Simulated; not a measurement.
The system is EuTiO3, space group Pm-3m.

It takes space group Pm-3m (No. 221, cubic). Conventional cell: a = 3.905 Å, b = 3.905 Å, c = 3.905 Å, α = 90.00°, β = 90.00°, γ = 90.00°. Eu has 12 O at 2.76 Å nearest. Nearest to Ti lie 6 O at 1.95 Å. Nearest to O lie 2 Ti at 1.95 Å and 4 Eu at 2.76 Å. Farther neighbours and most contacts between anions are not listed.

```
Eu Ti O
1.0
     7.81000    0.00000    0.00000
     3.90500    3.90500    0.00000
     3.90500    0.00000    3.90500
Eu Ti O
2 2 6
Direct
  0.00000 0.00000 0.00000
  0.50000 0.00000 0.00000
  0.75000 0.50000 0.50000
  0.25000 0.50000 0.50000
  0.00000 0.50000 0.00000
  0.50000 0.50000 0.00000
  0.50000 0.50000 0.50000
  0.00000 0.50000 0.50000
  0.00000 0.00000 0.50000
  0.50000 0.00000 0.50000
```

Method: PBEsol with U = 6 eV on Eu f and U = 3 eV on Ti d; plane-wave spin-polarised DFT, collinear, default PAW files, self-consistent single point. Settings: cutoff 420 eV, 4×8×8 k-mesh, Fermi-Dirac occupations, smearing width 0.05 eV, search for lower states off, initial order antiferro q=(1/2,1/2,1/2) +-+-, supercell matrix ([2, 0, 0], [1, 1, 0], [1, 0, 1]), start orbitals matrices of the lowest run so far, PAW set soft 2, starting moments 7 -7 1 -1 0 0 0 0 0 0 μB. Functional: PBEsol with U = 6 eV on Eu f and U = 3 eV on Ti d. The cell is a database entry; whether it is the phase that this substance takes at low temperature was not checked, so the results belong to this structure alone. The program's own search for lower states was off in the run that this rests on. The 4f shell is half filled, so it carries no orbital moment to first order.

Question: What does the calculation give for the site moment?

By Hund's rule a half-filled 4f shell holds seven parallel spins, so Eu carries about 7 μB. Opposed moments of equal size cancel, so the cell has no net moment. Symmetry leaves 3 kinds of site among the 10 atoms, and equivalent atoms carry values of equal size. Of the site moment by atom, the largest in size is 6.82 μB, on Eu1.

Site moment by atom:

| atom | site moment (μB) |
| --- | --- |
| Eu1 | 6.82 |
| Eu2 | -6.82 |
| Ti3 | 0.00 |
| Ti4 | 0.00 |
| O5 | 0.00 |
| O6 | 0.00 |
| O7 | 0.00 |
| O8 | 0.00 |
| O9 | 0.00 |
| O10 | 0.00 |

The run (SCF, PBEsol+U, spin-polarised, EuTiO3, 10 atoms, k-mesh 4×8×8, cutoff 420 eV) took 15 s on 4 threads of Arm Neoverse V1, shared host.

[Logs and program files are shortened in this print: banners, set-up blocks, solver, clock and traceback lines can be left out without a mark of their own.]

[Logs are printed without paths, hosts, clocks, repeated set-up lines and the standing remarks that a program may print on its own settings, such as how far it seeks lower states.]

[Hosts, paths, dates, database ids (printed as entryN), source tags and the programs' standing remarks are cut or masked in the printed files.]

[Where a cell is said to come from a database of computed structures, the database is the Materials Project.]
